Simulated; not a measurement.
**Meshes and cutoff for the phonons of RbH (Fm-3m)**

Aim: how dense must the meshes and how high the cutoff be for the phonons of RbH (Fm-3m)?

Calculated with an electronic-structure code; DFT LDA, scalar-relativistic, plane waves, PAW; PAW set soft_1.

The database entry behind the starting cell differs from later determinations by our own check (0.1 to 0.3 % short, probably kX units), so it need not match the best structure at ambient conditions.

## 1. The starting structure

It takes space group Fm-3m (No. 225, cubic). Conventional cell: a = 5.790 Å, b = 5.790 Å, c = 5.790 Å, α = 90.00°, β = 90.00°, γ = 90.00°. Nearest to Rb lie 6 H at 2.90 Å. Nearest to H lie 6 Rb at 2.90 Å. Farther neighbours are not listed.

Coordinates:

```cif
data_structure
_symmetry_space_group_name_H-M 'Fm-3m'
_symmetry_Int_Tables_number 225
_cell_length_a 5.7902
_cell_length_b 5.7902
_cell_length_c 5.7902
_cell_angle_alpha 90.000
_cell_angle_beta 90.000
_cell_angle_gamma 90.000
_cell_volume 194.12
loop_
_atom_site_label
_atom_site_type_symbol
_atom_site_symmetry_multiplicity
_atom_site_Wyckoff_symbol
_atom_site_fract_x
_atom_site_fract_y
_atom_site_fract_z
_atom_site_occupancy
Rb1 Rb 4 a 0.00000 0.00000 0.00000 1
H1 H 4 b 0.50000 0.00000 0.00000 1
```

## 2. Tight relaxation

Phonons need a cell at rest on their own settings, so the relaxation is repeated with tight tolerances on forces and stress, using the mesh and the filling of the phonon run that follows.

Input file input.yaml:

```yaml
crystal:
  lattice:
    - [0.0, 2.8950814377, 2.8950814377]
    - [2.8950814377, 0.0, 2.8950814377]
    - [2.8950814377, 2.8950814377, 0.0]
  atoms:
    - { symbol: Rb, position: [0.0, 0.0, 0.0] }
    - { symbol: H, position: [0.5, 0.5, 0.5] }
kpoints:
  mp_grid: { grid: [8, 8, 8] }
hamiltonian:
  xc: lda
  pseudopotentials: { kind: paw, paw: { folder: soft_1 }, xc_functional: pbe }
scf:
  occupations: { method: fixed }
output:
  forces: true
  stress: true
  eigenvalues: true
relax:
  adjacent_minimum: "off"
  f_tol: 0.001
  max_steps: 60
  cell: { stress_tol: 0.01 }
```

Started as:

```bash
$ dft run input.yaml --threads 4 --pin off --max-ram 10240MiB --backend cpu --events-out ev --progress --plain --runs-dir out
```

Numbers of over 12 decimals in the logs are rounded to 6 here.

What it wrote:

```text
Engine: dft, aarch64-unknown-linux-gnu
Pseudopotentials: kind: paw
Pseudopotential: Rb, paw, valence charge 9, recommended cutoff 420 eV (normal), soft_1/Rb.paw
Pseudopotential: H, paw, valence charge 1, recommended cutoff 420 eV (normal), soft_1/H.paw
Functional definition: SPW92
  exchange = slater_x
  correlation = pw_c
Crystal: 2 atoms, lattice volume = 48.530 Å³
[...]
--- Relaxed structure (2 steps of the walk, 2 accepted, 1 SCFs on fresh bases) ---
  F+E_penalty+E_count = -3186.79904944 eV   max|allowed force component| = 2.732e-31 eV/Å   (the final SCF, on the basis selected at the relaxed cell)
  cell:  # Å, volume = 48.4713 Å³
    - [0, 2.893909, 2.893909]
    - [2.893909, 0, 2.893909]
    - [2.893909, 2.893909, 0]
  atoms:
    - { symbol: Rb, position: [0, 0, 0] }
    - { symbol: H, position: [0.5, 0.5, 0.5] }
[key lines of the parts left out:]
SCF converged after 5 iterations
Free energy (F): -3186.799049 eV
Fermi energy:    2.909940 eV
P = ⅓ Tr σ = -0.0097 GPa (-0.097 kbar)
```

Elapsed: 1 s, on 4 threads of Arm Neoverse V1, shared host; peak memory 0.34 GiB.

Little changed from the start: no atom moved by 0.005 Å and no cell edge by 0.1 %.

Numbers from this step:

- pressure: -0.009656 GPa
- gap on the k-mesh: 2.427 eV
- volume per atom: 24.24 Å³
- direct gap on mesh: 2.427 eV

The forces vanish by symmetry and the pressure is -0.010 GPa, within the tolerances set. The cell now holds 24.24 Å³/atom.

## 3. Phonons on a q mesh

Stability and thermal properties need the whole zone. Linear response on a 4×4×4 q mesh gives force constants as far as a supercell of that size would, and the tensors from the zone-centre run are typed in so that the long-range dipole term is interpolated apart.

Input file input.yaml:

```yaml
crystal:
  lattice:
    - [0.0, 2.8939087476, 2.8939087476]
    - [2.8939087476, 0.0, 2.8939087476]
    - [2.8939087476, 2.8939087476, 0.0]
  atoms:
    - { symbol: Rb, position: [0.0, 0.0, 0.0] }
    - { symbol: H, position: [0.5, 0.5, 0.5] }
kpoints:
  mp_grid: { grid: [8, 8, 8] }
hamiltonian:
  xc: lda
  pseudopotentials: { kind: paw, paw: { folder: soft_1 }, xc_functional: pbe }
scf:
  occupations: { method: fixed }
output:
  eigenvalues: true
phonons:
  method: dfpt
  qmesh: [4, 4, 4]
  temperatures: { t_max: 1000, t_step: 50 }
  qpath:
    path:
      - [[0.0, 0.0, 0.0], [0.5, 0.0, 0.5], [0.625, 0.25, 0.625]]
      - [[0.375, 0.375, 0.75], [0.0, 0.0, 0.0], [0.5, 0.5, 0.5], [0.5, 0.25, 0.75], [0.5, 0.0, 0.5]]
    npoints: 10
  non_analytic_term:
    high_frequency_dielectric_tensor: [[3.1368, 0.0, 0.0], [0.0, 3.1368, 0.0], [0.0, 0.0, 3.1368]]
    born_effective_charges:
      - { species: Rb, tensor: [[1.0316, 0.0, 0.0], [0.0, 1.0316, 0.0], [0.0, 0.0, 1.0316]] }
      - { species: H, tensor: [[-1.0316, 0.0, 0.0], [0.0, -1.0316, 0.0], [0.0, 0.0, -1.0316]] }
    source: "zone-centre run at this cell"
```

What it wrote:

```text
[...]
Crystal: 2 atoms, lattice volume = 48.471 Å³
Basis set: ecut = 420 eV, 941 PW (Γ), exchange–correlation on 60×60×60 points (8 copies of the dense FFT grid, shifted against one another)
Bands: 9, of which v1, the nominal top of the filled ones, is band 5 counted from 1 (4 counted from 0)
Symmetry: 48 space group operations
k-points: 29 of 512
[...]
SCF iter   1: F=—  HF=-3187.223376 eV  |F-HF|=—  |Δ(HF+E_count)|=         —  Δρ=3.80e-2  dr2=1.15e0  ethr=3.10e-3  ⟨swp⟩=5.0  Hψ=1670  notcnv=0  defer=52
[...]
SCF iter   9: F=-3186.799050 eV  HF=-3186.799050 eV  |F-HF|=0.00e0  |Δ(HF+E_count)|=  2.91e-11  Δρ=3.56e-8  dr2=5.67e-13  ethr=1.00e-12  ⟨swp⟩=9.0  Hψ=1603  notcnv=0
SCF 1 converged in 9 iterations: F = -3186.799050 eV  dr2 = 5.67e-13
[...]
NSCF: frozen V_eff on 29 k-points
[...]
DFPT response loops at q = (0, 0, 0) (fractional): preconditioner auto → none (the input reference at scf.mixing.eps_inf says where Resta's filter doesn't serve); β = 0.50; Broyden in place of MSR1
[...]
SCF converged after 9 iterations
Free energy (F): -3186.799050 eV
[...]
Internal energy: -3186.799050 eV  (E = F + TS)
E sigma→0 (E₀):  -3186.799050 eV
Fermi energy:    2.909941 eV
[...]
--- Band table (eV; the first three rows and the last of 29) ---
[...]
--- Phonons (Γ-DFPT): 2 representative perturbations + reference (Σ response iterations 6) ---
  ASR residual: 8.806e-5 → 0.000e0 eV/Å²; symmetrization residual: 3.195e-8 eV/Å²
  ASR residual per site (eV/Å²): 8.81e-5 9.46e-6
  Γ frequencies (cm⁻¹): 0.00 0.00 0.00 481.33 481.33 481.33
--- Phonons (arbitrary-q DFPT): 8 irreducible q on the 4×4×4 mesh ---
  q = [0.0000, 0.0000, 0.0000] (star 1, of the zone-centre solve; hermiticity 7.53e-8, symmetrization 2.25e-14): -0.00 -0.00 -0.00 481.33 481.33 481.33
  q = [0.0000, 0.0000, 0.2500] (star 8, 2 solved perturbations on 288 of 512 k-point pairs; hermiticity 1.03e-7, symmetrization 1.12e-13): 43.01 43.01 66.18 521.13 521.13 759.61
[...]
q = [0.0000, 0.2500, 0.2500] (star 6, 4 solved perturbations in 528 linear systems a pass and spin channel, the states on 164 of 512 k-point pairs; hermiticity 5.32e-8, symmetrization 1.09e-13): 38.34 38.34 78.72 511.84 511.84 712.09
[...]
sum rule: each row above includes the acoustic sum rule's correction from the zone centre's row sums; it moved no ω² by more than (1.60 cm⁻¹)²
  mesh force constants: q→R imaginary residual 3.46e-18; ASR residual 8.806e-5 → 0.000e0 eV/Å²; symmetrization residual 1.110e-15 eV/Å²
  interpolated dispersion: 63 rows × 6 modes
  density of states and harmonic sums: on the 20×20×20 q-mesh, interpolated from the force constants of a 4×4×4 supercell (with the dipole–dipole term of supplied tensors)
  largest difference from the sums on the solved wave vectors: F 1.37e-2 eV, S 1.78e-5 and C_V 3.97e-6 eV/K
  zero-point energy: 0.122693 eV/cell   skipped modes (ω ≤ 0): 3   left out of the sums: 6.25e-5 of the cell's modes: C_V's classical limit lies that fraction below 3 k_B per atom; for a crystal, a wire or a layer, F and S can be off by more, and a phonons.interpolated_qmesh denser along its periods is the remedy for the sampling
```

Elapsed: 41 s, on 4 threads; peak memory 0.73 GiB; 2.6 min of CPU time.

This step gave:

```
sum-rule residual before enforcement                       : 8.81e-5 eV/Å²
lowest frequency on the path                               : 0 cm⁻¹
point group                                                : m-3m
highest frequency on the path or at a solved wavevector    : 759.9 cm⁻¹
mean frequency                                             : 329.9 cm⁻¹
Debye temperature (second moment)                          : 793 K
logarithmic mean frequency                                 : 191.9 cm⁻¹
highest optical mode at the zone centre (no LO-TO term)    : 481.3 cm⁻¹
lowest optical zone-centre mode                            : 481.3 cm⁻¹
lowest mode on the q mesh (acoustic modes at Γ apart)      : 38.34 cm⁻¹
zero-point energy per atom                                 : 61.35 meV
heat capacity at 300 K                                     : 18.99 J/(mol atoms K)
vibrational entropy at 300 K                               : 30.61 J/(mol atoms K)
edges of the widest gap between branches, on path and mesh : 95.4, 481.3 cm⁻¹
```

Frequencies (cm⁻¹) solved at each irreducible wavevector; negative means imaginary. Frequencies by wavevector, by row:

```csv
q in reciprocal lattice units,star,mode 1,mode 2,mode 3,mode 4,mode 5,mode 6
0 0 0,1,0,0,0,481.3,481.3,481.3
0 0 0.25,8,43,43,66.2,521.1,521.1,759.6
0 0 -0.5,4,57,57,95.4,555.7,555.7,758.5
0 0.25 0.25,6,38.3,38.3,78.7,511.8,511.8,712.1
0 0.25 -0.5,24,55,67.9,87.2,541,565.6,678.2
0 0.25 -0.25,12,56.9,62.8,83.5,550.2,550.2,718.1
0 -0.5 -0.5,3,51.2,51.2,92.2,525.5,525.5,608.9
0.25 -0.5 -0.25,6,66.6,77,77,574.5,574.5,611.8
```

Interpolated from a 4×4×4 q mesh, with the LO-TO term (at Γ the limit along the path; where Γ stands inside the path, tables give the limit on arrival). The phonon branches at the labelled points (cm⁻¹):

| point | branch 1 | branch 2 | branch 3 | branch 4 | branch 5 | branch 6 |
| --- | --- | --- | --- | --- | --- | --- |
| Γ | 0 | 0 | 0 | 481 | 481 | 760 |
| halfway | 38 | 38 | 79 | 512 | 512 | 712 |
| X | 51 | 51 | 92 | 526 | 526 | 609 |
| halfway | 53 | 60 | 90 | 530 | 557 | 605 |
| U | 57 | 74 | 84 | 542 | 592 | 624 |
| jump to K | 57 | 74 | 84 | 542 | 592 | 624 |
| halfway | 48 | 51 | 74 | 530 | 534 | 740 |
| Γ | 0 | 0 | 0 | 481 | 481 | 760 |
| halfway | 43 | 43 | 66 | 521 | 521 | 760 |
| L | 57 | 57 | 95 | 556 | 556 | 758 |
| halfway | 59 | 69 | 88 | 555 | 565 | 702 |
| W | 67 | 77 | 77 | 574 | 574 | 612 |
| halfway | 60 | 61 | 88 | 543 | 571 | 600 |
| X | 51 | 51 | 92 | 526 | 526 | 609 |

The phonon branches as a text plot (rows in cm⁻¹):

```
    744 |******                 *********************
    712 |      *             ***                     **
    681 |       *           *                          *
    649 |        *         *                            *
    617 |         ****** **                              ***  ***
    586 |               ****                            ******
    554 |              * *******              ***********  ****
    522 |      **********       **         ***                ***
    491 |******                   *********
    459 |
    427 |
    396 |
    364 |
    332 |
    301 |
    269 |
    237 |
    206 |
    174 |
    142 |
    111 |                                        **
     79 |    *********************          *****  **************
     47 |  **************************     ***************    ****
     16 |****                     *********
         Γ           X  U|K            Γ         L        W     X
```

Symmetry leaves 8 wavevectors to solve. The lowest mode among them, the acoustic zeros apart, lies at q = (0, 0.25, 0.25) and is real, 38.3 cm⁻¹.

## 4. Another q mesh, q mesh 2×2×2

The q mesh is changed to 2×2×2, to see how far the force constants must reach.

input.yaml: that of step 3 with these lines changed.

```diff
@@ -19,3 +19,3 @@
   method: dfpt
-  qmesh: [4, 4, 4]
+  qmesh: [2, 2, 2]
   temperatures: { t_max: 1000, t_step: 50 }
```

What it wrote:

```text
[...]
Crystal: 2 atoms, lattice volume = 48.471 Å³
Basis set: ecut = 420 eV, 941 PW (Γ), exchange–correlation on 60×60×60 points (8 copies of the dense FFT grid, shifted against one another)
Bands: 9, of which v1, the nominal top of the filled ones, is band 5 counted from 1 (4 counted from 0)
Symmetry: 48 space group operations
k-points: 29 of 512
[...]
SCF iter   1: F=—  HF=-3187.223376 eV  |F-HF|=—  |Δ(HF+E_count)|=         —  Δρ=3.80e-2  dr2=1.15e0  ethr=3.10e-3  ⟨swp⟩=5.0  Hψ=1670  notcnv=0  defer=52
[...]
SCF iter   9: F=-3186.799050 eV  HF=-3186.799050 eV  |F-HF|=0.00e0  |Δ(HF+E_count)|=  2.91e-11  Δρ=3.56e-8  dr2=5.67e-13  ethr=1.00e-12  ⟨swp⟩=9.0  Hψ=1603  notcnv=0
SCF 1 converged in 9 iterations: F = -3186.799050 eV  dr2 = 5.67e-13
[...]
SCF converged after 9 iterations
Free energy (F): -3186.799050 eV
[...]
Internal energy: -3186.799050 eV  (E = F + TS)
E sigma→0 (E₀):  -3186.799050 eV
Fermi energy:    2.909941 eV
[...]
--- Band table (eV; the first three rows and the last of 29) ---
[...]
ASR residual: 8.806e-5 → 0.000e0 eV/Å²; symmetrization residual: 3.195e-8 eV/Å²
  ASR residual per site (eV/Å²): 8.81e-5 9.46e-6
  Γ frequencies (cm⁻¹): 0.00 0.00 0.00 481.33 481.33 481.33
--- Phonons (arbitrary-q DFPT): 3 irreducible q on the 2×2×2 mesh ---
[...]
interpolated dispersion: 63 rows × 6 modes
[...]
```

The job ended after 7.5 s (4 threads; peak memory 0.45 GiB; 28 s of CPU time).

Numbers from this step:

```
mean frequency                                        : 328.8 cm⁻¹
Debye temperature (second moment)                     : 790 K
logarithmic mean frequency                            : 191.1 cm⁻¹
lowest mode on the q mesh (acoustic modes at Γ apart) : 51.17 cm⁻¹
zero-point energy per atom                            : 61.15 meV
heat capacity at 300 K                                : 19.01 J/(mol atoms K)
vibrational entropy at 300 K                          : 30.69 J/(mol atoms K)
```

Frequencies (cm⁻¹) solved at each irreducible wavevector; negative means imaginary. Frequencies by wavevector, by row:

```csv
q in reciprocal lattice units,star,mode 1,mode 2,mode 3,mode 4,mode 5,mode 6
0 0 0,1,0,0,0,481.3,481.3,481.3
0 0 -0.5,4,57,57,95.4,555.7,555.7,758.5
0 -0.5 -0.5,3,51.2,51.2,92.2,525.5,525.5,608.9
```

Interpolated from a 2×2×2 q mesh, rough between the solved points, with the LO-TO term (at Γ the limit along the path; where Γ stands inside the path, tables give the limit on arrival). Phonon branches along the path, in cm⁻¹:

```csv
point,branch 1,branch 2,branch 3,branch 4,branch 5,branch 6
Γ,0,0,0,481,481,760
halfway,38,38,78,529,529,708
X,51,51,92,526,526,609
halfway,53,59,90,528,547,608
U,56,74,83,532,598,604
jump to K,56,74,83,532,598,604
halfway,47,52,75,519,553,735
Γ,0,0,0,481,481,760
halfway,43,43,67,520,520,759
L,57,57,95,556,556,758
halfway,59,67,88,545,573,688
W,67,75,75,564,585,585
halfway,60,60,88,545,548,605
X,51,51,92,526,526,609
```

The phonon branches as a text plot (rows in cm⁻¹):

```
    744 |******                 *********************
    712 |      *               *                     *
    681 |       *           ***                       *
    649 |        *         *                           **
    617 |         *********                                  ****
    586 |                ******                       *******
    554 |              **      **             *****************
    522 |   ************************       ***                 **
    491 |***                      *********
    459 |
    427 |
    396 |
    364 |
    332 |
    301 |
    269 |
    237 |
    206 |
    174 |
    142 |
    111 |                                        **
     79 |    *********************          *****  **************
     47 |  **************************     ***************    ****
     16 |****                     *********
         Γ           X  U|K            Γ         L        W     X
```

The mean frequency is 328.8 cm⁻¹, -1.1 cm⁻¹ against the base run.

On this path the spectrum ends at 760 cm⁻¹ (at Γ). No branch goes imaginary on this path.

## 5. Another q mesh, k-mesh 9×9×9, q mesh 3×3×3

The q mesh is changed to 3×3×3, to see how far the force constants must reach; the k mesh is 9×9×9, against 8×8×8 in the base run, so that the q mesh divides it.

input.yaml: that of step 4 with these lines changed.

```diff
@@ -9,3 +9,3 @@
 kpoints:
-  mp_grid: { grid: [8, 8, 8] }
+  mp_grid: { grid: [9, 9, 9] }
 hamiltonian:
@@ -19,3 +19,3 @@
   method: dfpt
-  qmesh: [2, 2, 2]
+  qmesh: [3, 3, 3]
   temperatures: { t_max: 1000, t_step: 50 }
```

What it wrote:

```text
[...]
Crystal: 2 atoms, lattice volume = 48.471 Å³
Basis set: ecut = 420 eV, 941 PW (Γ), exchange–correlation on 60×60×60 points (8 copies of the dense FFT grid, shifted against one another)
Bands: 9, of which v1, the nominal top of the filled ones, is band 5 counted from 1 (4 counted from 0)
Symmetry: 48 space group operations
k-points: 35 of 729
[...]
E sigma→0 (E₀):  -3186.799055 eV
Fermi energy:    2.801647 eV
[...]
--- Band table (eV; the first three rows and the last of 35) ---
[...]
ASR residual: 9.428e-5 → 0.000e0 eV/Å²; symmetrization residual: 3.433e-8 eV/Å²
  ASR residual per site (eV/Å²): 9.43e-5 7.10e-6
  Γ frequencies (cm⁻¹): 0.00 0.00 0.00 481.34 481.34 481.34
--- Phonons (arbitrary-q DFPT): 4 irreducible q on the 3×3×3 mesh ---
[...]
interpolated dispersion: 63 rows × 6 modes
[...]
[key lines of the parts left out:]
SCF converged after 9 iterations
Free energy (F): -3186.799055 eV
```

Wall time 24 s (4 threads); peak memory 0.64 GiB; 94 s of CPU time.

The mean frequency is 329.8 cm⁻¹, -0.1 cm⁻¹ against the base run, whose k mesh differs too.

## 6. Another q mesh, k-mesh 12×12×12, q mesh 6×6×6

The q mesh is changed to 6×6×6, to see how far the force constants must reach; the k mesh is 12×12×12, against 8×8×8 in the base run, so that the q mesh divides it.

input.yaml: that of step 5 with these lines changed.

```diff
@@ -9,3 +9,3 @@
 kpoints:
-  mp_grid: { grid: [9, 9, 9] }
+  mp_grid: { grid: [12, 12, 12] }
 hamiltonian:
@@ -19,3 +19,3 @@
   method: dfpt
-  qmesh: [3, 3, 3]
+  qmesh: [6, 6, 6]
   temperatures: { t_max: 1000, t_step: 50 }
```

What it wrote:

```text
[...]
Crystal: 2 atoms, lattice volume = 48.471 Å³
Basis set: ecut = 420 eV, 941 PW (Γ), exchange–correlation on 60×60×60 points (8 copies of the dense FFT grid, shifted against one another)
Bands: 9, of which v1, the nominal top of the filled ones, is band 5 counted from 1 (4 counted from 0)
Symmetry: 48 space group operations
k-points: 72 of 1728
[...]
E sigma→0 (E₀):  -3186.799050 eV
Fermi energy:    2.909932 eV
[...]
--- Band table (eV; the first three rows and the last of 72) ---
[...]
ASR residual: 9.897e-5 → 0.000e0 eV/Å²; symmetrization residual: 6.190e-8 eV/Å²
  ASR residual per site (eV/Å²): 9.90e-5 9.27e-6
  Γ frequencies (cm⁻¹): 0.00 0.00 0.00 481.34 481.34 481.34
--- Phonons (arbitrary-q DFPT): 16 irreducible q on the 6×6×6 mesh ---
[...]
interpolated dispersion: 63 rows × 6 modes
[...]
[key lines of the parts left out:]
SCF converged after 9 iterations
Free energy (F): -3186.799050 eV
```

Wall time 6.3 min (4 threads); peak memory 1.7 GiB.

Frequencies (cm⁻¹) solved at each irreducible wavevector; negative means imaginary. Frequencies by wavevector, by row:

```csv
q in reciprocal lattice units,star,mode 1,mode 2,mode 3,mode 4,mode 5,mode 6
0 0 0,1,0,0,0,481.3,481.3,481.3
0 0 0.1667,8,31.6,31.6,46.4,502,502,759.8
0 0 0.3333,8,50.9,50.9,81.8,539,539,759.2
0 0 -0.5,4,57,57,95.4,555.7,555.7,758.5
0 0.1667 0.1667,6,28.1,28.1,59.5,499.3,499.3,740.5
0 0.1667 0.3333,24,44.7,51,78.6,523.3,532.9,726.3
0 0.1667 -0.5,24,56.2,64.8,90.2,548.5,562,720.7
0 0.1667 -0.3333,24,57,61.1,87,551.6,551.6,729.2
0 0.1667 -0.1667,12,43.1,47.8,69.2,518.5,529.2,746.5
0 0.3333 0.3333,6,45.5,45.5,89.1,520.4,520.4,670.7
0 0.3333 -0.5,24,53.4,63.2,88.9,533.4,560.7,634.8
0 0.3333 -0.3333,12,58.5,78.7,81.1,549,580,661.8
0 -0.5 -0.5,3,51.2,51.2,92.2,525.5,525.5,609
0.1667 0.3333 -0.5,24,58.3,60.3,85.4,544.2,551.2,688.1
0.1667 0.3333 -0.3333,24,61.6,73.2,84,557.5,570,663.4
0.1667 -0.5 -0.3333,12,63.7,66.4,85.3,552.2,593.2,593.2
```

The mean frequency is 329.9 cm⁻¹, +0.0 cm⁻¹ against the base run, whose k mesh differs too.

(Part 1 of 3 ends here.)

[Logs are printed without paths, hosts, clocks, repeated set-up lines and the standing remarks that a program may print on its own settings, such as how far it seeks lower states.]

[Hosts, paths, dates, database ids (printed as entryN), source tags and the programs' standing remarks are cut or masked in the printed files.]
